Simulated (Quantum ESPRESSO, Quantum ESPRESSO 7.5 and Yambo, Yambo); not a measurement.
# CaF2 (Fluorite): bands and cutoff in G0W0 with Yambo

Aim: raise bands and screening cutoff together for CaF2 (Fluorite) and follow gap.

Main program and level: Quantum ESPRESSO 7.5 and Yambo 5.3.0; PBE and many-body steps on it, plane waves.

**1. The structure**

The structure is cubic, space group Fm-3m (No. 225). The conventional cell has a = 5.462 Å, b = 5.462 Å, c = 5.462 Å, α = 90.00°, β = 90.00°, γ = 90.00°. Ca has 8 F at 2.37 Å nearest. F has 4 Ca at 2.37 Å nearest. Farther neighbours and most contacts between anions are not listed.

Structure file:

```cif
data_structure
_symmetry_space_group_name_H-M 'P 1'
_symmetry_Int_Tables_number 1
_cell_length_a 3.8622
_cell_length_b 3.8622
_cell_length_c 3.8622
_cell_angle_alpha 60.000
_cell_angle_beta 60.000
_cell_angle_gamma 60.000
_cell_volume 40.74
loop_
_atom_site_label
_atom_site_type_symbol
_atom_site_fract_x
_atom_site_fract_y
_atom_site_fract_z
_atom_site_occupancy
Ca1 Ca 0.00000 0.00000 0.00000 1
F2 F 0.25000 0.25000 0.25000 1
F3 F 0.75000 0.75000 0.75000 1
```

The cell and positions come from the Crystallography Open Database and are kept as given unless a step says otherwise.

**2. Empty states on the mesh, 4×4×4 mesh, 492 bands**

This step: Quantum ESPRESSO 7.5; DFT, PBE, plane waves, norm-conserving pseudopotentials.

The sums over transitions need many empty states on a uniform mesh; this step solves for them.

The input, pw.in:

```
&control
  calculation = 'nscf'
  prefix = 'x'
  outdir = 'o'
  pseudo_dir = 'pseudo'
/
&system
  ibrav = 0
  nat = 3
  ntyp = 2
  ecutwfc = 72.0
  nbnd = 492
  force_symmorphic = .true.
/
&electrons
  conv_thr = 1e-9
  electron_maxstep = 80
  diago_full_acc = .true.
  diago_thr_init = 5e-6
/
ATOMIC_SPECIES
  Ca 40.078 Ca.upf
  F 18.998 F.upf
CELL_PARAMETERS angstrom
  0.0000000000 2.7310000000 2.7310000000
  2.7310000000 0.0000000000 2.7310000000
  2.7310000000 2.7310000000 -0.0000000000
ATOMIC_POSITIONS crystal
  Ca 0.0000000000 0.0000000000 0.0000000000
  F 0.2500000000 0.2500000000 0.2500000000
  F 0.7500000000 0.7500000000 0.7500000000
K_POINTS automatic
  4 4 4 0 0 0
```

Command:

```console
$ OMP_NUM_THREADS=1 mpirun -n 4 pw.x -nk 4 -in pw.in > pw.out
```

Output:

```text
Program PWSCF v.7.5 starts

     This program is part of the open-source Quantum ESPRESSO suite
     for quantum simulation of materials; please cite
         "P. Giannozzi et al., J. Phys.:Condens. Matter 21 395502 (2009);
         "P. Giannozzi et al., J. Phys.:Condens. Matter 29 465901 (2017);
         "P. Giannozzi et al., J. Chem. Phys. 152 154105 (2020);
     in publications or presentations arising from this work. More details at

     Atomic positions and unit cell read from directory:
     o/x.save/

     Message from routine setup:
[...]
75.2374  75.2374  75.9584  75.9584  77.1925  77.1925  79.2063  79.6744
     [... 50 further rows ...]
   292.5420 292.6446 293.6435 294.6944 294.6944 294.7417 295.0058 295.0058
   295.7913 295.7913 296.8918 296.8918

          k = 0.3536 0.0000 0.0000 (  2858 PWs)   bands (ev):

     [... further k-points ...]

     highest occupied, lowest unoccupied level (ev):     3.3957   10.7279

     XML data file, pseudopotentials, collected wavefunctions

=------------------------------------------------------------------------------=
   JOB DONE.
=------------------------------------------------------------------------------=
```

It took 67 s on 4 MPI ranks of Arm Neoverse V1, shared host; peak memory 0.79 GiB; 4.5 min of CPU time.

Numbers from this step:

```yaml
gap: 7.332 eV
k_of_the_valence_top: 0, -0.5, -0.5
k_of_the_conduction_bottom: 0, 0, 0
least_direct_gap: 7.585 eV
k_points_computed: 8
lowest_point_of_the_top_converged_band_above_the_valence_top: 290.0089 eV
```

On this mesh the gap is 7.332 eV.

The density comes from a self-consistent run that is not shown.

**3. Conversion and set-up**

This step: Yambo 5.3.0; conversion and set-up on PBE, plane waves, norm-conserving pseudopotentials.

The states are converted to the many-body program's format and the q mesh is built.

Command:

```console
$ (cd o/x.save; p2y > p2y.log; mv SAVE ../..); yambo > setup.log
```

Output:

```text
 Yambo, version 5.3.0

 [02] CORE Variables Setup
 =========================

  [02.01] Unit cells
  ==================

  Cell kind             :  FCC
  Atoms in the cell     :  Ca  F
  number of Ca atoms    :  1
  number of F  atoms    :  2

  List of atomic masses
  Mass of Ca    :  40.07800
  Mass of F     :  18.99800

  List of atomic coordinates    : [cc]
  Ca1       :  0.000000  0.000000  0.000000  order 1
  F1       :  2.580421  2.580421  2.580421  order 2
  F2       :  7.741263  7.741263  7.741263  order 3

  Alat factors          :  5.160842  5.160842  5.160842 [a.u.]
[...]
==========================================

 IBZ Q-points                                      :   8
 BZ  Q-points                                      :   64

 K/Q-points units:
 rlu = crystal or reduced units; cc = cartesian coordinates; iku = interal k-units

 Q [1]          [rlu]:  0.000000  0.000000  0.000000
 Q [2]          [rlu]:  0.45732E-17  0.45732E-17  0.25000
 Q [3]          [rlu]: -0.91463E-17 -0.91463E-17 -0.50000
[...]
Q [7]          [rlu]: -0.34296E-17 -0.50000     -0.50000
 Q [8]          [rlu]:  0.250000 -0.500000 -0.250000

  [03.01] X indexes
  =================

   [03.01.01] Sigma indexes
   ========================

 [06] Game Over & Game summary
```

**4. 72 bands, 122.5 eV**

Now the one-shot GW correction: screening in the RPA, then the self-energy of the levels asked for.

This step: G0W0 on PBE, plane waves, norm-conserving pseudopotentials.

The input, gw1.in:

```
HF_and_locXC
gw0
dyson
ppa
em1d
rim_cut
RandQpts= 1000000
RandGvec= 1 RL
EXXRLvcs= 72 Ry
VXCRLvcs= 288 Ry
Chimod= "HARTREE"
% BndsRnXp
 1 | 72 |
%
NGsBlkXp= 9 Ry
% LongDrXp
 1 | 1 | 1 |
%
% GbndRnge
 1 | 72 |
%
DysSolver= "n"
ExtendOut
PPAPntXp= 27.21138 eV
% QPkrange
 7 | 7 | 11 | 14 |
 1 | 1 | 11 | 14 |
%
```

Command:

```console
$ OMP_NUM_THREADS=1 mpirun -n 4 yambo -F gw1.in -J gw1 -C gw1 > gw1.log
```

Output:

```text
 Yambo, version 5.3.0

 [02] CORE Variables Setup
 =========================

  [... cell, symmetries and grids as in the set-up ...]

  [02.05] Energies & Occupations
  ==============================

  [X] === General ===
  [X] Electronic Temperature                        :  0.000000  0.000000 [eV K]
  [X] Bosonic    Temperature                        :  0.000000  0.000000 [eV K]
  [X] Finite Temperature mode                       : no
  [X] El. density                                   :  0.58914E+24 [cm-3]
  [X] Fermi Level                                   :  3.395697 [eV]

  [X] === Gaps and Widths ===
  [X] Conduction Band Min                           :  7.332238 [eV]
  [X] Valence Band Max                              :  0.000000 [eV]
  [X] Filled Bands                                  :  12
  [X] Empty Bands                                   :    13   492
  [X] Direct Gap                                    :  7.584991 [eV]
  [X] Direct Gap localized at k                     :  1
  [X] Indirect Gap                                  :  7.332238 [eV]
  [X] Indirect Gap between kpts                     :   7   1
  [X] Last valence band width                       :  0.829785 [eV]
  [X] 1st conduction band width                     :  2.070350 [eV]

 [03] Transferred momenta grid and indexing
 ==========================================

 IBZ Q-points                                      :   8
 BZ  Q-points                                      :   64

 K/Q-points units:
 rlu = crystal or reduced units; cc = cartesian coordinates; iku = interal k-units

 Q [1]          [rlu]:  0.000000  0.000000  0.000000
 Q [2]          [rlu]:  0.45732E-17  0.45732E-17  0.25000
 Q [3]          [rlu]: -0.91463E-17 -0.91463E-17 -0.50000
 Q [4]          [rlu]:  0.17148E-17  0.25000      0.25000
 Q [5]          [rlu]:  0.35773E-17  0.25000      0.50000
 Q [6]          [rlu]: -0.91463E-17  0.25000     -0.25000
 Q [7]          [rlu]: -0.34296E-17 -0.50000     -0.50000
 Q [8]          [rlu]:  0.250000 -0.500000 -0.250000

 [04] Coloumb potential Random Integration (RIM)
 ===============================================

  [04.01] RIM initialization
  ==========================

  * Diagonal components only detected *

  8 x (sBL volume)        :  0.112787 [a.u.]
  sBZ random points       :  1000000
  Points outside the sBZ  :   7968281
  RL volume               :  0.902294 [a.u.]
  Integrated volume       :  0.905885 [a.u.]

  [04.02] RIM integrals
  =====================

  Gamma point sphere radius             :  0.087640 [a.u.]
  Points outside the sphere             :   800476
  [Int_sBZ(q=0) 1/q^2]*(Vol_sBZ)^(-1/3) =:  7.776341
                                 should be <:  7.795600

  Summary of Coulomb integrals for non-metallic bands |Q|[au] RIM/Bare

  Q [1] 0.100000E-4 0.997530 * Q [2] 0.263591 1.070250
  Q [4] 0.304368 1.068537 * Q [6] 0.430442 1.029264
  Q [5] 0.504738 1.023645 * Q [3] 0.527181 1.020007
  Q [7] 0.608736 1.016961 * Q [8] 0.680588 1.014075

 [WARNING] [Xp] User bands 1-72 break level degeneracy

 [05] Dipoles
 ============

  [05.01] Setup: observables and procedures
  =========================================

 [06] Dynamic Dielectric Matrix (PPA)
 ====================================

 [WR./gw1//ndb.pp]---------------------------------------------------------------
  Brillouin Zone Q/K grids (IBZ/BZ)                :    8   64    8   64
  RL vectors                                       :   3527 [WF]
  Coulomb cutoff potential                         : none
  Electronic Temperature                           :  0.000000 [K]
  Bosonic    Temperature                           :  0.000000 [K]
  PPA    diel. fun.  energies                      : Perdew, Burke & Ernzerhof(X)+Perdew, Burke & Ernzerhof(C)
  wavefunctions                                    : Perdew, Burke & Ernzerhof(X)+Perdew, Burke & Ernzerhof(C)
  Global Gauge                                     : length
  X matrix size                                    :  169
  X band range                                     :    1   72
  X e/h energy range                               : -1.000000 -1.000000 [eV]
  X Time ordering                                  : R
  X Hxc Kernel                                     : HARTREE
  X Drude frequency                                :  0.000000  0.000000
  X poles                                          :  100.0000 [o/o]
  RL vectors in the sum                            :   3527
  [r,Vnl] included                                 : yes
  Field direction                                  :  0.577350E-5  0.577350E-5  0.577350E-5
  BZ energy Double Grid                            : no
  BZ energy DbGd points                            : 0
  BZ Q point size factor                           : -1.000000
  X Optical Averaged directions                    : none

 [07] Local Exchange-Correlation + Non-Local Fock
 ================================================

 [VXC] Plane waves :  22659
 [EXS] Plane waves :  2837

 QP @ state[ 1 ] K range:  1  1
 QP @ state[ 1 ] b range:  11  14
 QP @ state[ 2 ] K range:   7   7
 QP @ state[ 2 ] b range:  11  14

 [xc] Functional : Perdew, Burke & Ernzerhof(X)+Perdew, Burke & Ernzerhof(C)
 [xc] LIBXC used to calculate xc functional
  PP Number of Atomic Species                      :  2
  NLCC RL compoments                               :  22659
  PP Number of Atomic Species                      :  2
  NLCC RL compoments                               :  22659

 [xc] E_xc :  -14.53482 [Ha]
      E_xc :  -29.06964 [Ry]

  Local XC kind (lXC) : Perdew, Burke & Ernzerhof(X)+Perdew, Burke & Ernzerhof(C)
  Non-Local XC kind (nlXC) : Hartree-Fock

  Corrections @ K [1] :  [eV]
 <11|nlXC|11> = -30.27454 -0.52298E-17 <11|lXC|11> = -22.74376  0.18882E-15
 <12|nlXC|12> = -30.27452  0.44836E-17 <12|lXC|12> = -22.74376  0.37763E-15
 <13|nlXC|13> = -5.124454 -0.13344E-17 <13|lXC|13> = -9.285602 -0.18882E-15
 <14|nlXC|14> = -7.273026  0.10362E-17 <14|lXC|14> = -14.76295 -0.18882E-15

  Corrections @ K [7] :  [eV]
 <11|nlXC|11> = -30.05484  0.84532E-17 <11|lXC|11> = -22.57272  0.47204E-16
 <12|nlXC|12> = -30.68654 -0.10487E-16 <12|lXC|12> = -23.18222  0.18882E-15
 <13|nlXC|13> = -7.394849 -0.82610E-18 <13|lXC|13> = -13.31172 -0.11801E-16
 <14|nlXC|14> = -8.417166  0.10435E-17 <14|lXC|14> = -15.90136 -0.94408E-16

 [08] Dyson equation: Newton solver
 ==================================

  [08.01] G0W0 (W PPA)
  ====================

  [  GW  ] Bands range     :    1   72
  [GW/PPA] G damping       :  0.100000 [eV]

  QP @ state[ 1 ] K range:  1  1
  QP @ state[ 1 ] b range:  11  14
  QP @ state[ 2 ] K range:   7   7
  QP @ state[ 2 ] b range:  11  14

   Sc/G bands                                       :    1   72
   Sc/G damping                                     :  0.100000 ev
   Sc bands terminator                              : no
   Sx RL components                                 :  2837

   QP @ state[ 1 ] K range                          :  1  1
   QP @ state[ 1 ] b range                          :  11  14
   QP @ state[ 2 ] K range                          :   7   7
   QP @ state[ 2 ] b range                          :  11  14
   GF energies kind                                 : Perdew, Burke & Ernzerhof(X)+Perdew, Burke & Ernzerhof(C)
   GF WF`s kind                                     : Perdew, Burke & Ernzerhof(X)+Perdew, Burke & Ernzerhof(C)
   Xs energies kind                                 : Perdew, Burke & Ernzerhof(X)+Perdew, Burke & Ernzerhof(C)
   Xs WF`s kind                                     : Perdew, Burke & Ernzerhof(X)+Perdew, Burke & Ernzerhof(C)

 [11] Game Over & Game summary
```

This step gave:

| Quantity | Value |
| --- | --- |
| G0W0 gap on the points computed | 10.23 eV |
| starting gap on the mesh | 7.332 eV |
| k of the valence top | 0, -0.5, -0.5 |
| k of the conduction bottom | 0, 0, 0 |
| least direct G0W0 gap on the computed points | 10.55 eV |
| Z at the valence top | 0.8170 |
| Z at the conduction bottom | 0.8913 |

The gap on the mesh goes from 7.33 eV to 10.23 eV, a correction of +2.89 eV.

[end of part 1 of 2]

[Paths, hosts, dates, memory and timing lines, banners, echoed tables and standing remarks are left out of the program output.]

[Logs are printed without paths, hosts, clocks, repeated set-up lines and the standing remarks that a program may print on its own settings, such as how far it seeks lower states.]

[Runs of the session that timed out or met a known fault of the program may be left out.]

[Hosts, paths, dates, database ids (printed as entryN), source tags and the programs' standing remarks are cut or masked in the printed files.]
